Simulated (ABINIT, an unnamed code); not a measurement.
## MgF2 (Sellaite): G0W0 with ABINIT, start to end

How does a plane-wave GW calculation on MgF2 (Sellaite) run from the first input to the gap?

Method: PBEsol and many-body steps on it, plane waves, in ABINIT 10.8.3.

## Step 1: The starting structure

Symmetry: P4_2/mnm, No. 136, tetragonal system. The conventional cell has a = 4.625 Å, b = 4.625 Å, c = 3.052 Å, α = 90.00°, β = 90.00°, γ = 90.00°. Mg has 6 F at 1.98 to 2.00 Å nearest. F has 3 Mg at 1.98 to 2.00 Å nearest. Farther neighbours and most contacts between anions are not listed.

The cell and positions come from the Crystallography Open Database and are kept as given unless a step says otherwise.

## Step 2: Ground state

This step: ABINIT 10.8.3; DFT, PBEsol, plane waves, norm-conserving pseudopotentials.

The ground-state density comes first.

Contents of run.abi:

```
acell 3*1.0 Angstrom
rprim 
  4.625000000000 0.000000000000 0.000000000000
  0.000000000000 4.625000000000 0.000000000000
  0.000000000000 0.000000000000 3.052000000000
ntypat 2
znucl 12 9
natom 6
typat 1 1 2 2 2 2
xred 
  0.000000000000 0.000000000000 0.000000000000
  0.500000000000 0.500000000000 0.500000000000
  0.303000000000 0.303000000000 0.000000000000
  0.197000000000 0.803000000000 0.500000000000
  0.697000000000 0.697000000000 0.000000000000
  0.803000000000 0.197000000000 0.500000000000
pp_dirpath "pseudos"
pseudos "Mg.upf, F.upf"
ecut 38
ngkpt 4 4 6
nshiftk 1
shiftk 0 0 0
kptopt 1
chksymbreak 0
nband 31
occopt 1
tolvrs 1e-10
nstep 60
prtwf 0
optforces 0
optstress 0
indata_prefix "in"
outdata_prefix "out"
tmpdata_prefix "tmp"
```

Started as:

```sh
$ OMP_NUM_THREADS=1 mpirun -n 4 abinit run.abi > log
```

Numbers of over 12 decimals in the logs are rounded to 6 here.

The log of the run:

```text
.Version 10.8.3 of ABINIT. v10.8.2 released Aug 2026.

 Symmetries : space group P4_2/m n m (#136); Bravais tP (primitive tetrag.)
================================================================================
 Values of the parameters that define the memory need of the present run
     intxc =       0    ionmov =       0      iscf =       7    lmnmax =       5
     lnmax =       5     mgfft =      50  mpssoang =       3    mqgrid =    3001
     natom =       6  nloc_mem =       1    nspden =       1   nspinor =       1
    nsppol =       1      nsym =      16    n1xccc =    2501    ntypat =       2
    occopt =       1   xclevel =       2
-    mband =          31        mffmem =           1         mkmem =           6
       mpw =        4972          nfft =       90000          nkpt =          24
================================================================================
  Rough estimation (10% accuracy) of disk space for files :
================================================================================

--------------------------------------------------------------------------------
------------- Echo of variables that govern the present computation ------------
--------------------------------------------------------------------------------
 -outvars: echo values of preprocessed input variables --------
            acell      1.8897261259E+00  1.8897261259E+00  1.8897261259E+00 Bohr

      chksymbreak           0
             ecut      3.80000000E+01 Hartree
-          fftalg         312

              ixc     -116133
              kpt      0.00000000E+00  0.00000000E+00  0.00000000E+00
                       2.50000000E-01  0.00000000E+00  0.00000000E+00
                       5.00000000E-01  0.00000000E+00  0.00000000E+00
                       2.50000000E-01  2.50000000E-01  0.00000000E+00
                       5.00000000E-01  2.50000000E-01  0.00000000E+00
                       5.00000000E-01  5.00000000E-01  0.00000000E+00
                       0.00000000E+00  0.00000000E+00  1.66666667E-01
                       2.50000000E-01  0.00000000E+00  1.66666667E-01
                       5.00000000E-01  0.00000000E+00  1.66666667E-01
   [... 13 further rows ...]
                       5.00000000E-01  2.50000000E-01  5.00000000E-01
                       5.00000000E-01  5.00000000E-01  5.00000000E-01
         kptrlatt        4    0    0      0    4    0      0    0    6
          kptrlen      3.46046648E+01
P           mkmem           6
            natom           6
            nband          31
            ngfft          50      50      36
             nkpt          24
            nstep          60
             nsym          16
           ntypat           2
              occ      2.000000  2.000000  2.000000  2.000000  2.000000  2.000000
                       2.000000  2.000000  2.000000  2.000000  2.000000  2.000000
                       2.000000  2.000000  2.000000  2.000000  2.000000  2.000000
                       2.000000  2.000000  2.000000  2.000000  2.000000  2.000000
                       0.000000  0.000000  0.000000  0.000000  0.000000  0.000000
                       0.000000
        optforces           0
        optstress           0
            prtwf           0
            rprim      4.6250000000E+00  0.0000000000E+00  0.0000000000E+00
[...]
spgroup         136

           tolvrs      1.00000000E-10

             xred      0.0000000000E+00  0.0000000000E+00  0.0000000000E+00
[...]
znucl       12.00000    9.00000

================================================================================

 chkinp: Checking input parameters for consistency.

================================================================================
== DATASET  1 ==================================================================
-   mpi_nproc: 4, omp_nthreads: 1 (-1 if OMP is not activated)

--- !DatasetInfo
iteration_state: {dtset: 1, }
dimensions: {natom: 6, nkpt: 24, mband: 31, nsppol: 1, nspinor: 1, nspden: 1, mpw: 4972, }
cutoff_energies: {ecut:  38.0, pawecutdg:  -1.0, }
electrons: {nelect:   4.80000000E+01, charge:   0.00000000E+00, occopt:   1.00000000E+00, tsmear:   1.00000000E-02, }

 Real(R)+Recip(G) space primitive vectors, cartesian coordinates (Bohr,Bohr^-1):
 R(1)=  8.7399833  0.0000000  0.0000000  G(1)=  0.1144167  0.0000000  0.0000000
 R(2)=  0.0000000  8.7399833  0.0000000  G(2)=  0.0000000  0.1144167  0.0000000
 R(3)=  0.0000000  0.0000000  5.7674441  G(3)=  0.0000000  0.0000000  0.1733870
 Unit cell volume ucvol=  4.4055954E+02 bohr^3
 Angles (23,13,12)=  9.00000000E+01  9.00000000E+01  9.00000000E+01 degrees

 getcut: wavevector=  0.0000  0.0000  0.0000  ngfft=  50  50  36
         ecut(hartree)=     38.000   => boxcut(ratio)=   2.06159

--- Pseudopotential description ------------------------------------------------
- Mg Generated using ONCVPSP code by D. R. Hamann
- 12.00000  10.00000  180301                  znucl, zion, pspdat
12 -116133 1 -1 1510                          pspcod,pspxc,lmax,lloc,mmax
     nproj     2     2     0
  pspatm : epsatm=    9.18226799
         --- l  ekb(1:nproj) -->
[...]
pspatm: atomic psp has been read  and splines computed

- F Generated using ONCVPSP code by D. R. Hamann
-  9.00000   7.00000  180301                  znucl, zion, pspdat
12 -116133 2 -1 832                           pspcod,pspxc,lmax,lloc,mmax
     nproj     2     2     1
  pspatm : epsatm=    4.89824381
         --- l  ekb(1:nproj) -->
[...]
2   -2.394754
 pspatm: atomic psp has been read  and splines computed

   1.82196054E+03                                ecore*ucvol(ha*bohr**3)
--------------------------------------------------------------------------------

_setup2: Arith. and geom. avg. npw (full set) are    4929.677    4929.657

================================================================================

--- !BeginCycle
iteration_state: {dtset: 1, }
solver: {iscf: 7, nstep: 60, nline: 4, wfoptalg: 0, }
tolerances: {tolvrs: 1.00E-10, }

     iter   Etot(hartree)      deltaE(h)  residm     vres2
 ETOT  1  -217.05279172530    -2.171E+02 1.131E-01 3.431E+02
 ETOT  2  -217.15441615742    -1.016E-01 1.254E-02 2.737E+02
 ETOT  3  -217.28245709571    -1.280E-01 1.082E-02 3.598E+00
 ETOT  4  -217.28393817842    -1.481E-03 7.622E-04 3.411E-02
 ETOT  5  -217.28394347555    -5.297E-06 4.397E-04 4.358E-03
 ETOT  6  -217.28394392001    -4.445E-07 7.535E-04 1.590E-04
 ETOT  7  -217.28394393547    -1.546E-08 2.085E-04 6.427E-06
 ETOT  8  -217.28394393634    -8.729E-10 2.954E-04 1.554E-07
 ETOT  9  -217.28394393635    -6.111E-12 6.325E-05 9.662E-10
 ETOT 10  -217.28394393634     2.331E-12 8.436E-05 3.286E-11

 At SCF step   10       vres2   =  3.29E-11 < tolvrs=  1.00E-10 =>converged.

--- !ResultsGS
iteration_state: {dtset: 1, }
comment   : Summary of ground state results
lattice_vectors:
- [  8.7399833,   0.0000000,   0.0000000, ]
- [  0.0000000,   8.7399833,   0.0000000, ]
- [  0.0000000,   0.0000000,   5.7674441, ]
lattice_lengths: [   8.73998,    8.73998,    5.76744, ]
lattice_angles: [ 90.000,  90.000,  90.000, ] # degrees, (23, 13, 12)
lattice_volume:   4.4055954E+02
convergence: {deltae:  2.331E-12, res2:  3.286E-11, residm:  8.436E-05, diffor:  0.000E+00, }
etotal    :  -2.17283944E+02
entropy   :   0.00000000E+00
fermie    :  -7.56472156E-04
cartesian_stress_tensor: null
pressure_GPa: null
xred      :
- [  0.0000E+00,   0.0000E+00,   0.0000E+00, Mg]
- [  5.0000E-01,   5.0000E-01,   5.0000E-01, Mg]
- [  3.0300E-01,   3.0300E-01,   0.0000E+00,  F]
- [  1.9700E-01,   8.0300E-01,   5.0000E-01,  F]
- [  6.9700E-01,   6.9700E-01,   0.0000E+00,  F]
- [  8.0300E-01,   1.9700E-01,   5.0000E-01,  F]
cartesian_forces: null
force_length_stats: {min: null, max: null, mean: null, }

 Integrated electronic density in atomic spheres:
 ------------------------------------------------
 Atom  Sphere_radius  Integrated_density
[...]
================================================================================

 ----iterations are completed or convergence reached----

 Mean square residual over all n,k,spin=   17.454E-08; max=  84.360E-06
 reduced coordinates (array xred) for    6 atoms
[...]
0.500000000000      0.500000000000      0.500000000000
       0.303000000000      0.303000000000      0.000000000000
       0.197000000000      0.803000000000      0.500000000000
       0.697000000000      0.697000000000      0.000000000000
       0.803000000000      0.197000000000      0.500000000000
 rms dE/dt=  0.0000E+00; max dE/dt=  0.0000E+00; dE/dt below (all hartree)
    1       0.000000000000      0.000000000000      0.000000000000
    2       0.000000000000      0.000000000000      0.000000000000
    3       0.000000000000      0.000000000000      0.000000000000
    4       0.000000000000      0.000000000000      0.000000000000
    5       0.000000000000      0.000000000000      0.000000000000
    6       0.000000000000      0.000000000000      0.000000000000

 cartesian coordinates (angstrom) at end:
    1      0.000000     0.000000     0.000000
    2      2.312500     2.312500     1.526000
    3      1.401375     1.401375     0.000000
    4      0.911125     3.713875     1.526000
    5      3.223625     3.223625     0.000000
    6      3.713875     0.911125     1.526000
 length scales=  1.889726125908  1.889726125908  1.889726125908 bohr
              =  1.000000000000  1.000000000000  1.000000000000 angstroms
 prteigrs : about to open file out_EIG
 Fermi (or HOMO) energy (hartree) =  -0.00076   Average Vxc (hartree)=  -0.37418
 Eigenvalues (hartree) for nkpt=  24  k points:
 kpt#   1, nband= 31, wtk=  0.01042, kpt=  0.0000  0.0000  0.0000 (reduced coord)
  -2.59176   -2.59173   -1.37850   -1.37850   -1.37748   -1.37748   -1.37735   -1.37723
  -0.75688   -0.72571   -0.72571   -0.72328   -0.15222   -0.09346   -0.07847   -0.07847
  -0.07137   -0.07040   -0.04624   -0.04624   -0.02808   -0.01290   -0.01290   -0.00076
   0.25539    0.44341    0.44341    0.49949    0.52436    0.57445    0.58275
 prteigrs : prtvol=0 or 1, do not print more k-points.

--- !EnergyTerms
iteration_state     : {dtset: 1, }
comment             : Components of total free energy in Hartree
kinetic             :  1.32938434347265E+02
hartree             :  6.99577284096434E+01
xc                  : -3.75334404564756E+01
Ewald energy        : -1.24931702858674E+02
psp_core            :  4.13556033315455E+00
local_psp           : -2.14878648054468E+02
non_local_psp       : -4.69718756567886E+01
total_energy        : -2.17283943936343E+02
total_energy_eV     : -5.91259732350191E+03
band_energy         : -3.42808079580572E+01

== END DATASET(S) ==============================================================
================================================================================

 -outvars: echo values of variables after computation  --------
           etotal     -2.1728394394E+02
            nband          31
             nkpt          24
          spgroup         136
 [... the other variables as echoed above ...]

 Calculation completed.
```

Elapsed: 56 s, on 4 MPI ranks of Arm Neoverse N1, shared host; peak memory 0.36 GiB; 3.7 min of CPU time.

This step gave:

```yaml
total_energy: -5912.5973 eV
gap: 6.970 eV
k_of_the_valence_top: 0, 0, 0
k_of_the_conduction_bottom: 0, 0, 0
least_direct_gap: 6.970 eV
```

The gap is direct, at Γ.

(Part 1 of 3 ends here.)

[Paths, hosts, dates, memory and timing lines, banners, echoed tables and standing remarks are left out of the program output.]

[Logs are printed without paths, hosts, clocks, repeated set-up lines and the standing remarks that a program may print on its own settings, such as how far it seeks lower states.]

[Runs of the session that timed out or met a known fault of the program may be left out.]

[Hosts, paths, dates, database ids (printed as entryN), source tags and the programs' standing remarks are cut or masked in the printed files.]

[G0W0 gaps are taken among the corrected bands and points alone; a level outside them can change the order at an edge.]

[Where the unnamed code stands beside ABINIT at settings called matched, ABINIT's density can come from a denser mesh and the files from another edition; pairs whose starting gaps differed by over 0.03 eV were left out, so agreement reads better than it is.]
